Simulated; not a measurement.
# Quasiparticle gap of Bi2Te2Se (layers cut from the bulk crystal), part 2 of 2

How far does one-shot GW move the PBE gap of Bi2Te2Se (layers cut from the bulk crystal)?

PBE, then G0W0 on it, plane waves, PAW. Known limits of the many-body steps: finite bands, screening cutoff and k mesh; no spin-orbit coupling in G0W0; screening cutoff under 40 eV in some runs.

So far. Step 2 (Bands along the symmetry lines): Over mesh and path the gap is 0.933 eV, from k = (0.067, 0.067, 0.000) to k = Γ. The least direct gap found is 1.250 eV, at k = (0.050, 0.000, 0.000). On the 6×6×1 mesh alone the same run gives 1.111 eV, so that mesh misses an edge of PBE: 1.111 − 0.933 = +0.178 eV. The program's warnings for this run: xc potential rough in thin density. Step 3 (One-shot GW): Over all 7 irreducible mesh points the G0W0 gap is 1.562 eV, from k = (0.000, 0.167, 0.000) to k = Γ.

In doubt: masses and optical values from hybrid runs of this build are listed as unsure (in some of the runs), which bears on the screening that GW takes from such a start.

## Step 4: Spin-orbit coupling

This run has two-component orbitals with spin-orbit coupling.

This step: DFT, PBE with spin-orbit coupling, plane waves, PAW; PAW set soft_1.

Contents of input.yaml:

```yaml
crystal:
  lattice:
    - [4.2708681807, 0.0, 0.0]
    - [-2.1354340904, 3.6986803407, 0.0]
    - [0.0, 0.0, 37.7]
  atoms:
    - { symbol: Te, position: [0.2195947973, 0.4391895927, 0.4036221036] }
    - { symbol: Bi, position: [0.5529281307, 0.1058562593, 0.4509186081] }
    - { symbol: Se, position: [0.886261464, 0.772522926, 0.5] }
    - { symbol: Bi, position: [0.2195947973, 0.4391895927, 0.5490813919] }
    - { symbol: Te, position: [0.5529281307, 0.1058562593, 0.5963778964] }
  periodic: [true, true, false]
kpoints:
  mp_grid: { grid: [6, 6, 1] }
  band_path:
    path:
      - [0, 0, 0]
      - [0.5, 0, 0]
      - [0.3333333333333, 0.3333333333333, 0]
      - [0, 0, 0]
    npoints: 10
hamiltonian:
  xc: pbe
  pseudopotentials: { kind: paw_fr, paw: { folder: soft_1 } }
scf:
  occupations: { method: fermi_dirac, width: 0.02 }
  n_extra_bands: 10
magnetization:
  noncollinear: true
  spin_orbit: true
output:
  eigenvalues: true
```

The run is started by

```console
$ dft run input.yaml --threads 4 --pin off --max-ram 17510MiB --backend cpu --events-out ev --progress --plain --runs-dir out
```

Numbers of over 12 decimals in the logs are rounded to 6 here.

The program printed:

```text
[...]
non-collinear run that drives no moment, with spin-orbit: no starting moment large enough to seed its density (crystal.atoms[].spin), no starting occupations that ask for one, no magnetisation constraint and no magnetic field, so the semilocal B_xc is pinned to zero
Crystal: 5 atoms, lattice volume = 595.531 Å³
Basis set: ecut = 420 eV, 11639 PW (Γ)
Bands: 88, of which v1, the nominal top of the filled ones, is band 78 counted from 1 (77 counted from 0)
Symmetry: 12 space group operations + 12 with time reversal
[...]
k-points: 7 of 36
Projection manifold: j_resolved (fully-relativistic pseudo-atomic orbitals)
[...]
SCF iter   1: F=—  HF=-44318.604839 eV  |F-HF|=—  |Δ(HF+E_count)|=         —  Δρ=1.11e-2  dr2=1.51e0  dr2_m=0.00e0 (ungated)  ethr=1.97e-3  |M|=0.00e0 ∫|m|=0.00e0 μB  |m|>n=0.0e0 m-floor=0.0e0 τ_xc=0.0e0  β_m=0.30  ⟨swp⟩=1.4  Hψ=2140  notcnv=0
[...]
spin=Noncollinear: Resta preconditioning applied to the charge; magnetization (m_x, m_y, m_z) channels mix plain (no charge-response kernel on spin).
SCF iter   2: F=—  HF=-44318.293710 eV  |F-HF|=—  |Δ(HF+E_count)|=   3.11e-1  Δρ=6.04e-3  dr2=3.28e-1  dr2_m=0.00e0 (ungated)  ethr=1.93e-3  |M|=0.00e0 ∫|m|=0.00e0 μB  |m|>n=0.0e0 m-floor=0.0e0 τ_xc=0.0e0  β_m=0.42  ⟨swp⟩=2.9  Hψ=430  notcnv=0
[...]
SCF iter  11: F=-44318.242286 eV  HF=-44318.242286 eV  |F-HF|=2.87e-8  |Δ(HF+E_count)|=   2.57e-8  Δρ=1.40e-6  dr2=3.09e-8  dr2_m=0.00e0 (ungated)  ethr=1.28e-10  |M|=0.00e0 ∫|m|=0.00e0 μB  |m|>n=0.0e0 m-floor=0.0e0 τ_xc=0.0e0  ⟨swp⟩=11.4  Hψ=1152  notcnv=0
SCF 1 converged in 11 iterations: F = -44318.242286 eV  dr2 = 3.09e-8
[...]
SCF converged after 11 iterations
Magnetization: |M| = 0.0000 μB,  M = (+0.0000, +0.0000, +0.0000) μB
Absolute magnetization: 0.0000 μB (∫|m|)
  site 0: m = (+0.0000, +0.0000, +0.0000) μB, |m| = 0.0000 μB  (R = 1.26 Å)
  site 1: m = (+0.0000, +0.0000, +0.0000) μB, |m| = 0.0000 μB  (R = 1.26 Å)
  site 2: m = (+0.0000, +0.0000, +0.0000) μB, |m| = 0.0000 μB  (R = 1.27 Å)
  site 3: m = (+0.0000, +0.0000, +0.0000) μB, |m| = 0.0000 μB  (R = 1.26 Å)
  site 4: m = (+0.0000, +0.0000, +0.0000) μB, |m| = 0.0000 μB  (R = 1.26 Å)
Free energy (F): -44318.242286 eV
[...]
Internal energy: -44318.242283 eV  (E = F + TS)
E sigma→0 (E₀):  -44318.242284 eV
Entropy (-TS):   -0.000003 eV (-0.001 meV/atom)
Fermi energy:    -5.136202 eV
[...]
--- Band table (eV; the first three rows and the last of 7) ---
  k-point 0: bands = [... 74 lower, -5.5256, -5.5256, -5.3459, -5.3459, -4.9539, -4.9539, -3.8711, -3.8711, ... 6 higher]
  k-point 1: bands = [... 74 lower, -5.6124, -5.6124, -5.3602, -5.3602, -4.2400, -4.2400, -3.5838, -3.5838, ... 6 higher]
  k-point 2: bands = [... 74 lower, -5.9239, -5.9239, -5.6049, -5.6049, -4.0637, -4.0637, -2.9384, -2.9384, ... 6 higher]
  k-point 6: bands = [... 74 lower, -5.8282, -5.8282, -5.7501, -5.7501, -3.6925, -3.6925, -2.8787, -2.8787, ... 6 higher]
```

Run time: 48 s. Hardware: 4 threads of Intel Xeon 6975P-C (Granite Rapids), shared host; peak memory 3.4 GiB; 3.1 min of CPU time.

Numbers from this step:

| Property | Result |
| --- | --- |
| filled bands | 78 |
| gap | 0.2868 eV |
| valence top at | k = (0.033, 0.033, 0.000) |
| conduction bottom at | Γ |
| least direct gap | 0.3920 eV |
| cell height | 37.7 Å |
| thickness between outer atoms | 7.267 Å |
| ionisation potential (top face) | 5.241 eV |
| electron affinity (top face) | 4.954 eV |

Over mesh and path the gap is 0.287 eV, from k = (0.033, 0.033, 0.000) to k = Γ. The least direct gap found is 0.392 eV, at k = Γ. PBE+SOC against PBE: 0.287 − 0.933 = −0.646 eV. Mesh, set of files and cutoff are the same, but the valence top lies at another k point, so this need not be the shift of one pair of states.

## Step 5: Side by side

Each gap is the least one over the points named; times are wall times on shared hosts, not benchmarks. A G0W0 time includes the run's own self-consistent start. Rows marked * are further runs, not shown as steps, whose inputs differ from the G0W0 step on the same start in the columns given; solver thresholds can differ too.

```tsv
level	mesh	files, cutoff	bands summed, screening	points	gap (eV)	valence top	conduction bottom	least direct gap (eV)	time
PBE	6×6×1	soft_1 PAW, 420 eV	-	mesh and path	0.933	(0.067, 0.067, 0.000)	Γ	1.250	5.7 s
PBE+SOC	6×6×1	soft_1 PAW, 420 eV	-	mesh and path	0.287	(0.033, 0.033, 0.000)	Γ	0.392	48 s
G0W0@PBE*	6×6×1	soft_1 PAW, 420 eV	155, 19.5 eV	all 7 irreducible mesh points	1.454	(0.000, 0.167, 0.000)	Γ	1.653	42 s
G0W0@PBE*	6×6×1	soft_1 PAW, 420 eV	368, 39 eV	all 7 irreducible mesh points	1.490	(0.000, 0.167, 0.000)	Γ	1.686	93 s
G0W0@PBE	6×6×1	soft_1 PAW, 420 eV	747, 65 eV	all 7 irreducible mesh points	1.562	(0.000, 0.167, 0.000)	Γ	1.769	5.5 min
G0W0@PBE*	6×6×1	soft_1 PAW, 420 eV	1340, 97.5 eV	all 7 irreducible mesh points	1.594	(0.000, 0.167, 0.000)	Γ	1.796	22 min
G0W0@PBE*	3×3×1	soft_1 PAW, 420 eV	368, 39 eV	all 3 irreducible mesh points	1.387	(0.000, 0.333, 0.000)	Γ	1.390	19 s
```

## Step 6: What came out

| Item | Value |
| --- | --- |
| PBE gap over mesh and path | 0.933 eV, from k = (0.067, 0.067, 0.000) to k = Γ |
| G0W0@PBE gap over all 7 irreducible mesh points | 1.562 eV, from k = (0.000, 0.167, 0.000) to k = Γ |
| PBE+SOC gap over mesh and path | 0.287 eV |
| estimated limit in bands and cutoff, on this mesh | 1.634 eV |
| GW settings | 6×6×1 mesh, 708 empty bands, screening to 65 eV, PAW set soft_1 files |
| known limits | finite bands, screening cutoff and k mesh; no spin-orbit coupling in G0W0; screening cutoff under 40 eV in some runs |

**Reading.** Over all 7 irreducible mesh points the G0W0 gap is 1.562 eV, from k = (0.000, 0.167, 0.000) to k = Γ. The PBE gap of this run on the mesh is 1.111 eV. The two states that bound the G0W0 gap lie that far apart at the start, so the correction of the gap is 1.562 − 1.111 = +0.451 eV. The valence state moves by −5.779 − (−5.555) = −0.224 eV and the conduction state by −4.217 − (−4.444) = +0.227 eV, on the run's own scale; with 155 bands the edge states move by +0.310 and +0.653 eV, so the split between the edges depends on the bands and cutoff. Over mesh and path, PBE puts the valence top at k = (0.067, 0.067, 0.000), where no G0W0 correction was computed. The G0W0 gap over the whole zone is therefore not known from this run; at its settings it can only be equal to or under the 1.562 eV found, and no correction is carried over from another point. For the start itself the gap is 0.933 eV over mesh and path and 1.111 eV on the mesh of the G0W0 run. From 155 bands and 19.5 eV to 1340 bands and 97.5 eV the gap moves by 1.594 − 1.454 = +0.140 eV (rung by rung 1.454, 1.490, 1.562, 1.594 eV); bands and screening cutoff rise together, so their parts are not told apart. A line in one over the bands through the two highest rungs gives 1.594 + (1.594 − 1.562) × 747 / (1340 − 747) = 1.634 eV, and through the pair below 1.562 + (1.562 − 1.490) × 368 / (747 − 368) = 1.632 eV. The two agree within 0.03 eV and the same two states bound the gap in each rung, so 1.634 eV is taken as an estimate of the limit on this mesh. With the 3×3×1 mesh in place of the 6×6×1 mesh and all else as in the G0W0@PBE row with 368 bands, the gap differs by 1.387 − 1.490 = −0.103 eV, and that of the start by 1.252 − 1.111 = +0.141 eV; an edge lies at another k point, so this need not be the shift of one pair of states. G0W0 on other starts in this series, not shown as steps and not all at these settings: 1.739 eV on HSE06 (6×6×1, soft_1 PAW, 368 bands, 39 eV). PBE+SOC against PBE: 0.287 − 0.933 = −0.646 eV. Mesh, set of files and cutoff are the same, but the valence top lies at another k point, so this need not be the shift of one pair of states. What spin-orbit coupling does to the G0W0 levels was not computed, so no sum with the G0W0 gap is formed. The G0W0 runs are scalar-relativistic. G0W0 is shown with one set of atomic data (soft_1 PAW), so the error from the files is not known here. A screening cutoff under 40 eV is crude: G0W0@PBE with 155 bands at 19.5 eV and G0W0@PBE with 368 bands at 39 eV.

[Paths, hosts, dates, memory and timing lines, banners, echoed tables and standing remarks are left out of the program output.]

[Logs are printed without paths, hosts, clocks, repeated set-up lines and the standing remarks that a program may print on its own settings, such as how far it seeks lower states.]

[Runs of the session that timed out or met a known fault of the program may be left out.]

[Cells called generated may have been cut or substituted from an entry of the Crystallography Open Database or the Materials Project.]

[Hosts, paths, dates, database ids (printed as entryN), source tags and the programs' standing remarks are cut or masked in the printed files.]
